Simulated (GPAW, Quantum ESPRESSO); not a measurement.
**Near-edge structure at the Cu K edge of Cu2S (Fm-3m)**

Do two independent programs agree on the Cu K edge of Cu2S (Fm-3m)? The same cell and functional are run with XSpectra and with GPAW.

Method: core-hole supercells, plane-wave PAW LDA (first program; GPAW 26.7.0 follows as the second), in Quantum ESPRESSO 7.5.

## 1. The starting structure

Symmetry: Fm-3m, No. 225, cubic system. Conventional cell: a = 5.553 Å, b = 5.553 Å, c = 5.553 Å, α = 90.00°, β = 90.00°, γ = 90.00°. Nearest to Cu lie 4 S at 2.40 Å. Nearest to S lie 8 Cu at 2.40 Å. Farther neighbours and most contacts between anions are not listed.

## 2. Ground state of the crystal (Quantum ESPRESSO)

A plain self-consistent run shows whether there is a gap, which decides the set-up of the core-hole run.

The PAW data sets are made with ld1.x, with reconstruction data.

Input file scf.in:

```
&control
   calculation='scf', prefix='x', pseudo_dir='../pp', outdir='tmp', tprnfor=.true.
/
&system
   ibrav=0, nat=3, ntyp=3, nbnd=18
   ecutwfc=61, ecutrho=340
   occupations='smearing', smearing='mv', degauss=0.015
/
&electrons
   conv_thr=3.0e-08, electron_maxstep=120
   mixing_beta=0.5
/
ATOMIC_SPECIES
Cu3 1.0 Cu.lda-dn-kjpaw.UPF
Cu 1.0 Cu.lda-dn-kjpaw.UPF
S 1.0 S.lda-nl-kjpaw.UPF
CELL_PARAMETERS angstrom
  0.00000000 2.77647800 2.77647800
  2.77647800 0.00000000 2.77647800
  2.77647800 2.77647800 0.00000000
ATOMIC_POSITIONS crystal
Cu3  0.25000000 0.25000000 0.25000000
Cu   0.75000000 0.75000000 0.75000000
S    0.00000000 0.00000000 0.00000000
K_POINTS automatic
8 8 8 0 0 0
```

Started as:

```console
$ OMP_NUM_THREADS=1 mpirun --oversubscribe --bind-to none -np 4 pw.x -nk 4 -in scf.in > scf.out
```

The log of the run:

```text
     [... banner and references ...]
using ibrav=0 with symmetry is DISCOURAGED, use correct ibrav instead

     G-vector sticks info
     --------------------

     Using Slab Decomposition

     bravais-lattice index     =            0
     lattice parameter (alat)  =       7.4201  a.u.
     unit-cell volume          =     288.8746 (a.u.)^3
     number of atoms/cell      =            3
     number of atomic types    =            3
     number of electrons       =        28.00
     number of Kohn-Sham states=           18
     kinetic-energy cutoff     =      61.0000  Ry
     charge density cutoff     =     340.0000  Ry
     scf convergence threshold =      3.0E-08
     mixing beta               =       0.5000
     number of iterations used =            8  plain     mixing
     Exchange-correlation= SLA  PZ   NOGX NOGC
                           (   1   1   0   0   0   0   0)

     celldm(1)=   7.420072  celldm(2)=   0.000000  celldm(3)=   0.000000
     celldm(4)=   0.000000  celldm(5)=   0.000000  celldm(6)=   0.000000

     crystal axes: (cart. coord. in units of alat)
               a(1) = (   0.000000   0.707107   0.707107 )
               a(2) = (   0.707107   0.000000   0.707107 )
               a(3) = (   0.707107   0.707107   0.000000 )

     reciprocal axes: (cart. coord. in units 2 pi/alat)
               b(1) = ( -0.707107  0.707107  0.707107 )
               b(2) = (  0.707107 -0.707107  0.707107 )
               b(3) = (  0.707107  0.707107 -0.707107 )

     PseudoPot. #1 for Cu:     Pseudo is Projector augmented-wave + core cor, Zval = 11.0

     PseudoPot. #2 for Cu:     Pseudo is Projector augmented-wave + core cor, Zval = 11.0

     ../pp/S.lda-nl-kjpaw.UPF
     Pseudo is Projector augmented-wave + core cor, Zval =  6.0
     Shape of augmentation charge: PSQ
     Using radial grid of 1151 points,  4 beta functions with:
                l(1) =   0
                l(2) =   0
                l(3) =   1
                l(4) =   1
     Q(r) pseudized with 0 coefficients

     atomic species   valence    mass     pseudopotential
     Cu3              11.00     1.00000     Cu( 1.00)
     Cu               11.00     1.00000     Cu( 1.00)
     S                 6.00     1.00000     S ( 1.00)

     24 Sym. Ops. (no inversion) found

   Cartesian axes

     site n.     atom                  positions (alat units)
         1        Cu3    tau(   1) = (   0.3535534   0.3535534   0.3535534  )
         2        Cu     tau(   2) = (   1.0606602   1.0606602   1.0606602  )
         3        S      tau(   3) = (   0.0000000   0.0000000   0.0000000  )

     number of k points=    29  Marzari-Vanderbilt smearing, width (Ry)=  0.0150
                       cart. coord. in units 2pi/alat
        k(    1) = (   0.0000000   0.0000000   0.0000000), wk =   0.0039062
        k(    2) = (   0.0883883   0.0883883  -0.0883883), wk =   0.0312500
        k(    3) = (   0.1767767   0.1767767  -0.1767767), wk =   0.0312500
        k(    4) = (   0.2651650   0.2651650  -0.2651650), wk =   0.0312500
        k(    5) = (  -0.3535534  -0.3535534   0.3535534), wk =   0.0156250
[...]
k(   27) = (   0.0000000  -0.3535534   0.5303301), wk =   0.0937500
        k(   28) = (  -0.7071068   0.1767767  -0.0000000), wk =   0.0468750
        k(   29) = (  -0.7071068   0.3535534   0.0000000), wk =   0.0234375

     Dense  grid:    30731 G-vectors     FFT dimensions: (  45,  45,  45)

     Smooth grid:    18643 G-vectors     FFT dimensions: (  40,  40,  40)

     Initial potential from superposition of free atoms

     starting charge      27.9996, renormalised to      28.0000
     Starting wfcs are   22 randomized atomic wfcs
     Checking if some PAW data can be deallocated...

     per-process dynamical memory:    53.7 Mb

     Self-consistent Calculation

     iteration #  1     ecut=    61.00 Ry     beta= 0.50
     Davidson diagonalization with overlap
[...]
iteration #  7     ecut=    61.00 Ry     beta= 0.50
     Davidson diagonalization with overlap
     ethr =  3.59E-09,  avg # of iterations =  2.3

     total energy              =    -479.79275990 Ry
     estimated scf accuracy    <       0.00000095 Ry

     iteration #  8     ecut=    61.00 Ry     beta= 0.50
     Davidson diagonalization with overlap
     ethr =  3.38E-09,  avg # of iterations =  2.0

     End of self-consistent calculation

          k = 0.0000 0.0000 0.0000 (  2277 PWs)   bands (ev):

    -4.9599   4.6500   4.6500   4.6500   6.5555   6.5555   8.0306   8.0306
     8.0306   8.5004   8.5004   9.3993  10.4190  10.4190  10.4190  13.6546
    13.6546  13.6546

          k = 0.0884 0.0884-0.0884 (  2319 PWs)   bands (ev):

    -4.8466   4.3392   4.6830   4.6830   6.6095   6.6095   7.9421   7.9756
     7.9756   8.3881   8.3881   9.2094  10.2707  10.2707  10.5655  13.5806
    14.0457  14.0457

          k = 0.1768 0.1768-0.1768 (  2316 PWs)   bands (ev):

    -4.5498   3.6428   4.7650   4.7650   6.7716   6.7716   7.7258   7.8113
[...]
14.7109  14.7109

          k = 0.2652 0.2652-0.2652 (  2337 PWs)   bands (ev):

[...]
14.9272  15.5456

          k =-0.3536-0.3536 0.3536 (  2332 PWs)   bands (ev):

[...]
14.9039  16.3400

          k = 0.1768 0.0000 0.0000 (  2321 PWs)   bands (ev):

[...]
k = 0.2652 0.0884-0.0884 (  2319 PWs)   bands (ev):

[...]
k = 0.3536 0.1768-0.1768 (  2317 PWs)   bands (ev):

[...]
k =-0.2652-0.4419 0.4419 (  2332 PWs)   bands (ev):

[...]
k =-0.1768-0.3536 0.3536 (  2333 PWs)   bands (ev):

[...]
k =-0.0884-0.2652 0.2652 (  2327 PWs)   bands (ev):

[...]
k = 0.0000-0.1768 0.1768 (  2311 PWs)   bands (ev):

[...]
k = 0.3536 0.0000 0.0000 (  2293 PWs)   bands (ev):

[...]
k = 0.4419 0.0884-0.0884 (  2329 PWs)   bands (ev):

[...]
k =-0.1768-0.5303 0.5303 (  2319 PWs)   bands (ev):

[...]
k = 0.0000-0.3536 0.3536 (  2325 PWs)   bands (ev):

[...]
k = 0.5303-0.0000 0.0000 (  2337 PWs)   bands (ev):

[...]
k = 0.0000-0.5303 0.5303 (  2329 PWs)   bands (ev):

[...]
k =-0.7071 0.0000 0.0000 (  2346 PWs)   bands (ev):

[...]
k = 0.3536 0.1768 0.0000 (  2325 PWs)   bands (ev):

[...]
k =-0.1768-0.3536 0.5303 (  2328 PWs)   bands (ev):

[...]
k =-0.1768-0.5303 0.7071 (  2337 PWs)   bands (ev):

[...]
k =-0.0884-0.4419 0.6187 (  2315 PWs)   bands (ev):

[...]
k = 0.0000-0.3536 0.5303 (  2314 PWs)   bands (ev):

[...]
14.7917  16.8505

          k =-0.7071 0.1768-0.0000 (  2324 PWs)   bands (ev):

[...]
7.6609   7.8450   7.9746   8.0521   8.6224   8.6879  12.8190  12.9891
    16.6682  17.4013

          k =-0.7071 0.3536 0.0000 (  2328 PWs)   bands (ev):

    -3.7463   3.5155   3.5155   4.8817   6.7501   6.9914   6.9914   7.5914
     7.5914   7.7688   7.8595   7.9349   8.6937   8.6937  14.4451  14.7772
    14.7772  15.1259

     the Fermi energy is    10.4040 ev

!    total energy              =    -479.79276004 Ry
     total all-electron energy =     -7405.751454 Ry
     estimated scf accuracy    <       0.00000001 Ry
     smearing contrib. (-TS)   =       0.00030858 Ry
     internal energy E=F+TS    =    -479.79306861 Ry

     The total energy is F=E-TS. E is the sum of the following terms:
     one-electron contribution =     -82.31729149 Ry
     hartree contribution      =      76.59936353 Ry
     xc contribution           =     -92.95035317 Ry
     ewald contribution        =    -166.77058182 Ry
     one-center paw contrib.   =    -214.35420566 Ry

     convergence has been achieved in   8 iterations

     Forces acting on atoms (cartesian axes, Ry/au):

     atom    1 type  1   force =     0.00000000    0.00000000   -0.00000000
     atom    2 type  2   force =    -0.00000000   -0.00000000    0.00000000
     atom    3 type  3   force =     0.00000000    0.00000000    0.00000000

     Total force =     0.000000     Total SCF correction =     0.000000

     XML data file, charge density, pseudopotentials, collected wavefunctions

=------------------------------------------------------------------------------=
   JOB DONE.
=------------------------------------------------------------------------------=
```

The job ended after 8.5 s (4 MPI ranks of Arm Neoverse V1, shared host; peak memory 0.09 GiB; 34 s of CPU time).

Absorbing atoms carry a label of their own (element plus a letter or digit), as the spectrum program needs them as separate species.

The mesh shows no gap, so the system is treated as a metal and the core electron is put at the Fermi level (neutral cell).

## 3. Spectrum without a core hole, Cu atom 1 (Quantum ESPRESSO)

Without a hole the spectrum is the empty density of states of the right symmetry on the absorber, weighted by matrix elements. It needs only the small cell and serves as the baseline.

The absorber has 4 S at 2.40 Å (tetrahedral, site symmetry -43m).

Input file xspectra.in:

```
&input_xspectra
   calculation='xanes_dipole', edge='K'
   prefix='x', outdir='tmp', xiabs=1, xe0=10.404
   xonly_plot=.false., x_save_file='xanes.sav'
   xniter=3000, xcheck_conv=20, xerror=0.005
   xcoordcrys=.false., xepsilon(1)=1, xepsilon(2)=0, xepsilon(3)=0
/
&plot
   xnepoint=413, xemin=-10, xemax=45, terminator=.true., cut_occ_states=.true.
   xgamma=0.4
/
&pseudos
   filecore='../Cu.wfc'
/
&cut_occ
   cut_desmooth=0.1, cut_stepl=0.05, cut_stepu=0.05, cut_ierror=1e-5
/
7 7 7 0 0 0
```

Started as:

```console
$ OMP_NUM_THREADS=1 mpirun --oversubscribe --bind-to none -np 4 xspectra.x -nk 4 -in xspectra.in > xspectra.out
```

The log of the run:

```text
     [... banner and references ...]
Reading input_file

     calculation: xanes_dipole

     xepsilon  [cartesian coordinates]:   1.000000   0.000000   0.000000

     xonly_plot: FALSE
        => complete calculation: Lanczos + spectrum plot

     filecore (core-wavefunction file): ../Cu.wfc

     main plot parameters:
        cut_occ_states: TRUE
        gamma_mode:  constant
        -> using xgamma [eV]:  0.40
        xemin [eV]: -10.00
        xemax [eV]:  45.00
        xnepoint:  413
        xe0 [eV]:  10.404000 (energy zero read in input file)

[...]
Results of STEP 1 successfully written in x_save_file
     x_save_file name:
     ->  xanes.sav
     x_save_file version:  2

     ... End STEP 1 ...

     ... Begin STEP 2 ...

     The spectrum is calculated using the following parameters:
        xe0 [eV]:   10.4040
        the occupied states are elimintate from the spectrum
        xemin [eV]: -10.00
        xemax [eV]:  45.00
        xnepoint:  413
        constant broadening parameter [eV]:    0.400
        Core level energy [eV]:  -8979.
         (from electron binding energy of neutral atoms in X-ray data booklet)

     Cross-section successfully written in xanes.dat

     ... End STEP 2 ...

                                END JOB XSpectra
```

The job ended after 43 s (4 MPI ranks; peak memory 0.08 GiB; 2.9 min of CPU time).

The core hole lives too briefly for so narrow a line (tabulated full width 1.6 eV). The run keeps xgamma small, and the tables are broadened afterwards: Lorentzian half width 0.78 eV up to 4 eV, rising linearly to 1.75 eV at 25 eV (not a setting of the program: the run's 0.4 eV curve was folded afterwards with a further Lorentzian).

The Cu K spectrum, Cu atom 1, no core hole (energy from the energy zero of the input (xe0, at the border of filled and empty states); intensity scaled to a mean of 1 over the first 20 eV; folded afterwards to Lorentzian half width 0.78 eV up to 4 eV, rising linearly to 1.75 eV at 25 eV; the points at xe0, where the cut of filled states can leave a spike, are interpolated):

```csv
E (eV),intensity
-2.0,0.08
-1.5,0.09
-1.0,0.10
-0.5,0.12
0.0,0.15
0.5,0.20
1.0,0.26
1.5,0.35
2.0,0.43
2.5,0.52
3.0,0.60
3.5,0.71
4.0,0.87
4.5,0.94
5.0,0.91
5.5,0.84
6.0,0.80
6.5,0.81
7.0,0.83
7.5,0.87
8.0,0.93
8.5,0.97
9.0,1.01
9.5,1.06
10.0,1.07
10.5,1.07
11.0,1.11
11.5,1.23
12.0,1.35
12.5,1.41
13.0,1.41
13.5,1.38
14.0,1.35
14.5,1.38
15.0,1.47
15.5,1.53
16.0,1.49
16.5,1.39
17.0,1.27
17.5,1.18
18.0,1.12
18.5,1.09
19.0,1.10
19.5,1.13
20.0,1.18
20.5,1.22
21.0,1.22
21.5,1.19
22.0,1.18
22.5,1.18
23.0,1.21
23.5,1.23
24.0,1.26
24.5,1.28
25.0,1.30
25.5,1.32
26.0,1.32
26.5,1.32
27.0,1.32
27.5,1.31
28.0,1.29
28.5,1.26
29.0,1.24
29.5,1.21
30.0,1.18
30.5,1.15
31.0,1.14
31.5,1.15
32.0,1.16
```

Main maxima below 30 eV (height): 4.6 eV (0.94), 12.7 eV (1.42), 15.6 eV (1.53), 20.7 eV (1.22) and 25.8 eV (1.32). A K edge sees empty p states on the absorber.

## 4. Reference energy of the supercell (Quantum ESPRESSO)

The photon energy needs a difference of total energies, so the cell and mesh of the coming hole run are first run without a hole.

Input file scf.in:

```
&control
   calculation='scf', prefix='x', pseudo_dir='../pp', outdir='tmp', tprnfor=.true.
/
&system
   ibrav=0, nat=12, ntyp=2, nbnd=69
   ecutwfc=61, ecutrho=340
   occupations='smearing', smearing='mv', degauss=0.015
/
&electrons
   conv_thr=1.2e-07, electron_maxstep=120
   mixing_beta=0.5
/
ATOMIC_SPECIES
Cu 1.0 Cu.lda-dn-kjpaw.UPF
S 1.0 S.lda-nl-kjpaw.UPF
CELL_PARAMETERS angstrom
  0.00000000 -5.55295600 0.00000000
  -5.55295600 0.00000000 0.00000000
  0.00000000 0.00000000 -5.55295600
ATOMIC_POSITIONS crystal
Cu   0.75000000 0.75000000 0.75000000
Cu   0.25000000 0.75000000 0.25000000
Cu   0.75000000 0.25000000 0.25000000
Cu   0.25000000 0.25000000 0.75000000
Cu   0.25000000 0.25000000 0.25000000
Cu   0.75000000 0.25000000 0.75000000
Cu   0.25000000 0.75000000 0.75000000
Cu   0.75000000 0.75000000 0.25000000
S    0.00000000 0.00000000 0.00000000
S    0.50000000 0.00000000 0.50000000
S    0.00000000 0.50000000 0.50000000
S    0.50000000 0.50000000 0.00000000
K_POINTS automatic
5 5 5 0 0 0
```

Started as:

```console
$ OMP_NUM_THREADS=1 mpirun --oversubscribe --bind-to none -np 4 pw.x -nk 4 -in scf.in > scf.out
```

The log of the run:

```text
     [... banner and references ...]
[banner, memory and clock lines left out]
Found identity + (  0.5000  0.0000  0.5000) symmetry
     This is a supercell, fractional translations are disabled
     using ibrav=0 with symmetry is DISCOURAGED, use correct ibrav instead

     G-vector sticks info

     bravais-lattice index     =            0
     lattice parameter (alat)  =      10.4936  a.u.
     unit-cell volume          =    1155.4983 (a.u.)^3
[...]
atom    3 type  1   force =    -0.00000463    0.00000463   -0.00000463
[...]
atom   11 type  2   force =    -0.00000000   -0.00000000   -0.00000000
     atom   12 type  2   force =    -0.00000000   -0.00000000   -0.00000000

     Total force =     0.000023     Total SCF correction =     0.000085
     SCF correction compared to forces is large: reduce conv_thr to get better values

     XML data file, charge density, pseudopotentials, collected wavefunctions
[key lines of the parts left out:]
!    total energy              =   -1919.17209239 Ry
the Fermi energy is    10.3991 ev
convergence has been achieved in   8 iterations
```

It took 61 s on 4 MPI ranks; peak memory 0.28 GiB; 4 min of CPU time.

Reference energy: -403041.541 eV with the cores included.

## 5. The atom with a core hole (Quantum ESPRESSO)

The frozen core must hold the hole, so the absorber gets a data set of its own.

Input file Cu.lda-dn-kjpaw-1sch.ld1.in:

```
&input
   title='Cu', zed=29., rel=1, iswitch=3, dft='PZ',
   config='1s1 2s2 2p6 3s2 3p6 4s2 4p0 3d10'
/
&inputp
   file_pseudopw='Cu.lda-dn-kjpaw-1sch.UPF', author='',
   lpaw=.true.,
   pseudotype=3,
   lloc=-1,
   rcloc=1.9,
   which_augfun='PSQ',
   rmatch_augfun_nc=.true.,
   nlcc=.true.,
   new_core_ps=.true.,
   rcore=1.0,
   tm=.true.,
   zval=12,
   lgipaw_reconstruction=.true., use_paw_as_gipaw=.true.
/
6
4S  1  0  2.00  0.00  1.17  2.10  0.0
4S  1  0  0.00  6.10  1.17  2.10  0.0
4P  2  1  0.00  0.00  1.17  2.10  0.0
4P  2  1  0.00  6.30  1.17  2.10  0.0
3D  3  2  10.00  0.00  1.17  1.80  0.0
3D  3  2  0.00  -0.20  1.17  1.80  0.0
```

Started as:

```console
$ ld1.x < Cu.lda-dn-kjpaw-1sch.ld1.in > Cu.lda-dn-kjpaw-1sch.ld1.out
```

The log of the run:

```text
     [... banner and references ...]
PAW data will be used for GIPAW calculation
     --------------------------- All-electron run ----------------------------

     Cu
     scalar relativistic calculation

     atomic number is 29.00
     dft =PZ   lsd =0 sic =0 latt =0  beta=0.20 tr2=1.0E-14
     Exchange-correlation= PZ
                           (   1   1   0   0   0   0   0)
     mesh =1199 r(mesh) = 100.25372 a.u. xmin = -7.00 dx = 0.01250
     1 Ry =  13.60569312 eV, c = 137.03599908

     n l     nl                  e(Ry)          e(Ha)          e(eV)
     1 0     1S 1( 1.00)      -673.7219      -336.8609     -9166.4529
     2 0     2S 1( 2.00)       -83.0473       -41.5236     -1129.9159
     2 1     2P 1( 6.00)       -73.5362       -36.7681     -1000.5110
[...]
3 2     3D 1(10.00)        -0.7898        -0.3949       -10.7453

     final scf error:  3.6E-15 reached in  23 iterations

     Etot =   -2643.535718 Ry,   -1321.767859 Ha,  -35967.135736 eV

     Ekin =    2675.040961 Ry,    1337.520480 Ha,   36395.786403 eV
     Encl =   -6539.748393 Ry,   -3269.874196 Ha,  -88977.809733 eV
     Eh   =    1335.868962 Ry,     667.934481 Ha,   18175.423154 eV
     Exc  =    -114.697248 Ry,     -57.348624 Ha,   -1560.535560 eV

     normalization and overlap integrals

     s(1S/1S) =  1.000000  <r> =   0.0517  <r2> =    0.0036  r(max) =   0.0341
     s(1S/2S) = -0.004157
     s(1S/3S) = -0.001547
     s(1S/4S) = -0.000367
     s(2S/2S) =  1.000000  <r> =   0.2298  <r2> =    0.0623  r(max) =   0.1935
[...]
s(2P/2P) =  1.000000  <r> =   0.1991  <r2> =    0.0486  r(max) =   0.1526
     s(2P/3P) = -0.000741
     s(2P/4P) = -0.000107
     s(3S/3S) =  1.000000  <r> =   0.6915  <r2> =    0.5532  r(max) =   0.5961
[...]
Encl =   -6539.748393 Ry,   -3269.874196 Ha,  -88977.809733 eV
     Eh   =    1335.868962 Ry,     667.934481 Ha,   18175.423154 eV
     Exc  =    -114.697248 Ry,     -57.348624 Ha,   -1560.535560 eV

     normalization and overlap integrals

[...]
s(2S/4S) = -0.000212
     s(2P/2P) =  1.000000  <r> =   0.1991  <r2> =    0.0486  r(max) =   0.1526
     s(2P/3P) = -0.000741
     s(2P/4P) = -0.000107
     s(3S/3S) =  1.000000  <r> =   0.6915  <r2> =    0.5532  r(max) =   0.5961
     s(3S/4S) = -0.000124
     s(3P/3P) =  1.000000  <r> =   0.7159  <r2> =    0.6064  r(max) =   0.5961
     s(3P/4P) = -0.000066
     s(4S/4S) =  1.000000  <r> =   2.6699  <r2> =    8.3652  r(max) =   2.1069
     s(4P/4P) =  1.000000  <r> =   4.1268  <r2> =   20.8534  r(max) =   3.0274
     s(3D/3D) =  1.000000  <r> =   0.9068  <r2> =    1.1188  r(max) =   0.5600

     ------------------------ End of All-electron run ------------------------

     ---------------------- Testing the pseudopotential ----------------------

     Cu
     scalar relativistic calculation

     atomic number is 29.00   valence charge is 12.00
     dft = SLA  PZ   NOGX NOGC   lsd =0 sic =0 latt =0  beta=0.20 tr2=1.0E-14
     mesh =1199 r(mesh) = 100.25372 xmin = -7.00 dx = 0.01250

     n l     nl             e AE (Ry)        e PS (Ry)    De AE-PS (Ry)
     1 0     4S   1( 2.00)       -0.44770       -0.44770        0.00000
     2 1     4P   1( 0.00)       -0.09469       -0.09469        0.00000
     3 2     3D   1(10.00)       -0.78977       -0.78977        0.00001

     eps = 8.1E-15  iter =  4

     Etot =   -2643.535718 Ry,   -1321.767859 Ha,  -35967.135736 eV
     Etotps =  -215.925849 Ry,    -107.962925 Ha,   -2937.820843 eV

     Ekin =     228.621191 Ry,     114.310595 Ha,    3110.549765 eV
     Encl =    -453.165261 Ry,    -226.582630 Ha,   -6165.627470 eV
     Ehrt =     123.315460 Ry,      61.657730 Ha,    1677.792311 eV
     Ecxc =    -114.697240 Ry,     -57.348620 Ha,   -1560.535448 eV
     (Ecc =     -19.984111 Ry,      -9.992055 Ha,    -271.897679 eV)

     ---------------------- End of pseudopotential test ----------------------
```

The job ended after 0.75 s (1 MPI rank; peak memory 0.13 GiB).

Removing the core electron and adding it to the valence shell costs the free atom 8992.5 eV.

(Continued in part 2 of 4.)

[Banner, clock and machine lines of the logs are left out without a mark of their own.]

[Logs are printed without paths, hosts, clocks, repeated set-up lines and the standing remarks that a program may print on its own settings, such as how far it seeks lower states.]

[Hosts, paths, dates, database ids (printed as entryN), source tags and the programs' standing remarks are cut or masked in the printed files.]

[Lists of maxima count a maximum above −3 eV only where it reaches 4 % of the highest in the window and stands out from its surroundings by 2 % of it (1.5 % where it reaches 55 %); shoulders and weaker maxima are passed over, and of the rest the first, up to two pre-edge ones and the few strongest are named.]
